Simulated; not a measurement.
**AgI: optical spectrum from first principles**

Aim: the dielectric function of AgI, and the optical constants that follow from it. The cell comes from an older database entry, whose edges can differ from later determinations, mostly by under a per cent.

Program: an electronic-structure code. Level of theory: DFT, PBE, plane-wave PAW, default files, scalar-relativistic, independent-particle optical response without local fields. Results are calculated unless marked as measured.

The database entry behind the starting cell differs from later determinations by our own check (about 0.3 % short), so it need not match the best structure at ambient conditions.

## (1) Starting point

The structure is cubic, space group F-43m (No. 216). The conventional cell has a = 6.473 Å, b = 6.473 Å, c = 6.473 Å, α = 90.00°, β = 90.00°, γ = 90.00°. Nearest to I lie 4 Ag at 2.80 Å. Nearest to Ag lie 4 I at 2.80 Å. Farther neighbours and most contacts between anions are not listed.

## (2) Ground state and bands

The self-consistent density comes first; it also tells whether there is a gap, which decides the occupations and the need for a Drude term.

This step: DFT, PBE, plane-wave PAW, default files, scalar-relativistic, ground state.

Contents of input.yaml:

```yaml
crystal:
  lattice:
    - [0.0, 3.2365, 3.2365]
    - [3.2365, 0.0, 3.2365]
    - [3.2365, 3.2365, 0.0]
  atoms:
    - { symbol: I, position: [0.75, 0.75, 0.75] }
    - { symbol: Ag, position: [0.0, 0.0, 0.0] }
kpoints:
  mp_grid: { grid: [6, 6, 6] }
  band_path:
    path:
      - [[0.0, 0.0, 0.0], [0.5, 0.0, 0.5], [0.5, 0.25, 0.75], [0.375, 0.375, 0.75], [0.0, 0.0, 0.0], [0.5, 0.5, 0.5], [0.625, 0.25, 0.625], [0.5, 0.25, 0.75], [0.5, 0.5, 0.5], [0.375, 0.375, 0.75]]
      - [[0.625, 0.25, 0.625], [0.5, 0.0, 0.5]]
    npoints: 6
scf:
  occupations: { method: fermi_dirac, width: 0.05 }
  n_extra_bands: 6
hamiltonian:
  xc: pbe
  pseudopotentials: { kind: paw }
output:
  forces: true
  stress: true
  populations: true
  write_bands: true
  write_density: true
  write_potential: true
  elf: true
  volumetric_format: npy
```

On the command line:

```sh
> dft run input.yaml --threads 4 --pin off --max-ram 8192MiB --backend cpu --events-out ev --progress --plain --runs-dir out
```

Numbers of over 12 decimals in the logs are rounded to 6 here.

The program printed:

```text
scf.n_extra_bands = 6 over 18 filled bands (N_el = 36.0): the run solves 24 bands
Engine: dft, x86_64-unknown-linux-gnu
Pseudopotentials: kind: paw
Pseudopotential: I, paw, valence charge 17, recommended cutoff 420 eV (normal), I.paw
Pseudopotential: Ag, paw, valence charge 19, recommended cutoff 420 eV (normal), Ag.paw
Functional definition: PBE
  parameter kappa = 0.804
  parameter beta = 0.066725
  exchange = pbe_x(kappa = kappa, mu = beta*pi^2/3)
  correlation = pbe_c(beta = beta)
Crystal: 2 atoms, lattice volume = 67.804 Å³
Basis set: ecut = 420 eV, 1363 PW (Γ), exchange–correlation on 64×64×64 points (8 copies of the dense FFT grid, shifted against one another)
Bands: 24, of which v1, the nominal top of the filled ones, is band 18 counted from 1 (17 counted from 0)
Symmetry: 24 space group operations
Space group: F-43m (ITA 216), of the structure as read, at distance tolerance 4.1e-5 Å
k-points: 16 of 216 (time reversal used)
Non-local potential: I, projectors of the file, l = 0: 2, l = 1: 2, l = 2: 2, l = 3: 2
Non-local potential: Ag, projectors of the file, l = 0: 3, l = 1: 2, l = 2: 2, l = 3: 1
PAW form: soft (Blöchl's): semilocal exchange-correlation on the pseudo side does not see the compensation charge
PAW one-centre angular grid: I, 590 points (default); XC on 64 Gauss nodes
PAW one-centre angular grid: Ag, 590 points (default); XC on 64 Gauss nodes
Initial density: superposition of atomic densities (neutral atoms: chi_scale 0, normalization atom), corrected by the library's trained network
Initial wavefunctions: pseudopotential atomic-orbital guess
Functional: x = pbe(κ = 0.804, μ = 0.219515), c = pbe(β = 0.066725)
SCF iter   1: F=—  HF=-15103.973933 eV  |F-HF|=—  |Δ(HF+E_count)|=         —  Δρ=9.29e-4  dr2=1.08e-3  ethr=1.77e-3  ⟨swp⟩=6.1  Hψ=1884  notcnv=0  defer=1
preconditioner: auto → none  [insulator: Δε(μ)=1.337 eV  Ē_g=11.066 eV  σ=0.050 eV  W_gap=1.00  n_scr=14 (ndim 8)  ℏωp=19.1 eV  f_vac=0.216  D(μ)=0.00/eV (n_scr^D=0)  ε∞_Penn≈4.0]
SCF iter   2: F=—  HF=-15103.973839 eV  |F-HF|=—  |Δ(HF+E_count)|=   9.35e-5  Δρ=7.19e-4  dr2=3.21e-4  ethr=3.01e-6  ⟨swp⟩=3.2  Hψ=786  notcnv=0  defer=13
SCF iter   3: F=—  HF=-15103.973843 eV  |F-HF|=—  |Δ(HF+E_count)|=   3.47e-6  Δρ=2.43e-4  dr2=3.41e-5  ethr=8.92e-7  ⟨swp⟩=2.0  Hψ=633  notcnv=0  defer=13
SCF iter   4: F=—  HF=-15103.973879 eV  |F-HF|=—  |Δ(HF+E_count)|=   3.67e-5  Δρ=1.09e-4  dr2=6.83e-6  ethr=9.46e-8  ⟨swp⟩=2.0  Hψ=486  notcnv=0  defer=13
SCF iter   5: F=—  HF=-15103.973895 eV  |F-HF|=—  |Δ(HF+E_count)|=   1.54e-5  Δρ=2.39e-5  dr2=3.22e-7  ethr=1.90e-8  ⟨swp⟩=2.0  Hψ=505  notcnv=0  defer=13
SCF iter   6: F=-15103.973895 eV  HF=-15103.973895 eV  |F-HF|=1.61e-8  |Δ(HF+E_count)|=   8.96e-7  Δρ=3.11e-6  dr2=8.87e-9  ethr=2.78e-10  ⟨swp⟩=13.3  Hψ=2858  notcnv=0
SCF 1 converged in 6 iterations: F = -15103.973895 eV  dr2 = 8.87e-9
  greatest PAW one-centre occupation: 1.000 electrons in one spin orbital (limit 2), on the Ag atom at site 1 (counted from 0), in its partial waves of l = 0
NSCF: frozen V_eff on 62 k-points
SCF converged after 6 iterations
Free energy (F): -15103.973895 eV
Harris-Foulkes:  -15103.973895 eV  (|F-HF|=1.61e-8)
Internal energy: -15103.973895 eV  (E = F + TS)
E sigma→0 (E₀):  -15103.973895 eV
Entropy (-TS):   -0.000000 eV (-0.000 meV/atom)
Fermi energy:    7.657890 eV
--- Per-component energies (eV) ---
  E_band       = -775.750262
  E_kinetic    = 717.280673
  E_local      = -5488.003976  (includes V_loc(G=0)·N_el)
  E_nonlocal   = -8.102798
  E_hartree    = 2598.656988
  E_xc         = -311.756046
  E_vxc        = -361.895314  (∫ρ·V_xc dr)
  E_paw        = -8721.040368  (= ΣΔE_a)
  E_vpaw       = -832.349426  (= ΣTr[D̂ρ^β])
  E_aug_tail   = 0.000282  (compensation charges beyond the density's cutoff)
  E_ewald      = -3891.008651
  E_smearing   = -0.000000  (= −TS)
  E_closure    = -0.000000  (closes the sum)
  Σ components = -15103.973895   (vs F -15103.973895, Δ=0.00e0)
--- Forces (eV/Å), atoms counted from 1 ---
  atom   1  I      0.00000000     0.00000000     0.00000000
  atom   2  Ag    -0.00000000     0.00000000    -0.00000000
  max |Σ_I F_I| component: 4.63e-18 eV/Å
--- Stress (GPa, compression-positive) ---
        2.242348      -0.000000      -0.000000
        0.000000       2.242348       0.000000
       -0.000000       0.000000       2.242348
  P = ⅓ Tr σ = 2.2423 GPa (22.423 kbar)
--- Band table (eV; the first three rows and the last of 16) ---
  k-point 0: bands = [... 14 lower, 3.8452, 6.9579, 6.9579, 6.9579, 8.2970, 12.7087, 12.7087, 12.7087, ... 2 higher]
  k-point 1: bands = [... 14 lower, 3.8401, 5.9152, 6.7676, 6.7676, 9.1878, 12.4597, 12.9903, 12.9903, ... 2 higher]
  k-point 2: bands = [... 14 lower, 3.8531, 4.6165, 6.4035, 6.4035, 9.7031, 13.2328, 13.2328, 13.2658, ... 2 higher]
  k-point 15: bands = [... 14 lower, 4.1036, 4.1039, 4.8780, 5.2686, 11.4444, 11.5127, 14.2752, 14.4347, ... 2 higher]
--- Löwdin populations: 2 sites ---
  site symbol       q [e]
     0      I     17.3322
     1     Ag     18.5313
  spilling = 0.003790 (of n_electrons = 36.000000)
```

It took 3.3 s on 4 threads of Intel Xeon Platinum 8259CL at 2.50GHz (Skylake/Cascade Lake), shared host; peak memory 0.43 GiB; 11 s of CPU time.

Read-outs, printed or worked out from the files:

| Quantity | Value |
| --- | --- |
| free energy | -15103.9739 eV |
| Fermi energy | 7.658 eV |
| gap by band count | 1.339 eV |
| electrons | 36 |
| symmetry operations | 24 |
| pressure | 2.242 GPa |
| volume | 67.80 Å³ |
| gap on the path | 1.339 eV |
| least direct gap on the path | 1.339 eV |

There is a gap, 1.34 eV on the path, so no carriers' term is needed. The cell is left with a pressure of 2.2 GPa, as it stands unrelaxed at this level.

Electronic bands along the path, in eV, zero at the Fermi level; v1 is the highest filled band, c1 the lowest empty one:

```
    point     v4     v3     v2     v1    c1    c2    c3    c4
        Γ  -3.81  -0.70  -0.70  -0.70  0.64  5.05  5.05  5.05
  halfway  -3.77  -2.20  -1.63  -1.63  2.70  3.59  6.53  6.53
        X  -3.69  -3.34  -2.52  -2.52  2.89  3.15  7.83  8.99
  halfway  -3.61  -3.50  -2.69  -2.42  3.46  3.54  7.13  7.32
        W  -3.58  -3.49  -2.88  -2.36  4.09  4.52  5.71  6.38
  halfway  -3.66  -3.51  -2.79  -2.27  3.64  4.35  6.29  6.79
        K  -3.78  -3.53  -2.73  -2.15  3.23  4.31  7.00  7.38
  halfway  -3.78  -2.59  -1.86  -1.10  2.60  4.82  5.40  5.70
        Γ  -3.81  -0.70  -0.70  -0.70  0.64  5.05  5.05  5.05
  halfway  -3.82  -2.43  -1.07  -1.07  1.91  5.02  5.51  5.51
        L  -3.78  -3.66  -1.44  -1.44  2.06  5.54  5.54  6.53
  halfway  -3.79  -3.59  -2.15  -1.70  2.94  4.81  6.18  6.44
        U  -3.78  -3.53  -2.73  -2.15  3.23  4.31  7.00  7.38
  halfway  -3.66  -3.51  -2.79  -2.27  3.64  4.35  6.29  6.79
        W  -3.58  -3.49  -2.88  -2.36  4.09  4.52  5.71  6.38
  halfway  -3.77  -3.56  -2.28  -1.82  3.20  4.72  5.83  6.92
        L  -3.78  -3.66  -1.44  -1.44  2.06  5.54  5.54  6.53
  halfway  -3.79  -3.59  -2.15  -1.70  2.94  4.81  6.18  6.44
        K  -3.78  -3.53  -2.73  -2.15  3.23  4.31  7.00  7.38
jump to U  -3.78  -3.53  -2.73  -2.15  3.23  4.31  7.00  7.38
  halfway  -3.65  -3.47  -2.62  -2.41  3.06  3.46  7.47  8.30
        X  -3.69  -3.34  -2.52  -2.52  2.89  3.15  7.83  8.99
```

Electrostatic potential energy in the ac plane of a cell with a along [110], b along [-110] and c along [001] of the cube at fractional y = 0.000, with atoms of I and Ag within 0.2 Å of it. With pseudopotentials it is smooth inside the atoms' cores, unlike the true potential.

Ten even steps from '0' (-27 eV) to '9' (12 eV), each cell a mean:
```
00489999996100048999999610
13689999998411368999999841
67899999999866789999999986
99999999999999999999999999
99999999999999999999999999
99999999999999999999999999
99999999999999999999999999
99999999999999999999999999
99999999999999999999999999
99999888999999999988899999
99998655789999999865578999
99985454479999998545447999
99974798458999997479845899
99964899558999996489955899
88874587468888887458746888
35786444578643578644457864
01588777887300158877788730
00389999986100038999998610
```

ELF in the ac plane of a cell with a along [110], b along [-110] and c along [001] of the cube at fractional y = 0.000, with atoms of I and Ag within 0.2 Å of it. It is the smooth field of the valence electrons, not physical close to the nuclei.

Values, 10 rows by 16 columns, each cell a mean:
```
0.62 0.37 0.16 0.13 0.14 0.13 0.29 0.56 0.62 0.37 0.16 0.13 0.14 0.13 0.29 0.56
0.25 0.19 0.10 0.02 0.02 0.07 0.16 0.24 0.25 0.19 0.10 0.02 0.02 0.07 0.16 0.24
0.09 0.06 0.03 0.01 0.01 0.02 0.05 0.08 0.09 0.06 0.03 0.01 0.01 0.02 0.05 0.08
0.02 0.01 0.01 0.02 0.02 0.01 0.01 0.02 0.02 0.01 0.01 0.02 0.02 0.01 0.01 0.02
0.01 0.02 0.11 0.23 0.25 0.15 0.03 0.01 0.01 0.02 0.11 0.23 0.25 0.15 0.03 0.01
0.02 0.20 0.54 0.66 0.66 0.60 0.30 0.04 0.02 0.20 0.54 0.66 0.66 0.60 0.30 0.04
0.07 0.46 0.66 0.50 0.45 0.63 0.58 0.14 0.07 0.46 0.66 0.50 0.45 0.63 0.58 0.14
0.13 0.43 0.63 0.32 0.27 0.57 0.56 0.17 0.13 0.43 0.63 0.32 0.27 0.57 0.56 0.17
0.33 0.24 0.56 0.58 0.55 0.62 0.30 0.29 0.33 0.24 0.56 0.58 0.55 0.62 0.30 0.29
0.69 0.38 0.25 0.55 0.60 0.34 0.28 0.62 0.69 0.38 0.25 0.55 0.60 0.34 0.28 0.62
```

(Continued in part 2 of 2.)

[Logs are printed without paths, hosts, clocks, repeated set-up lines and the standing remarks that a program may print on its own settings, such as how far it seeks lower states.]

[Hosts, paths, dates, database ids (printed as entryN), source tags and the programs' standing remarks are cut or masked in the printed files.]
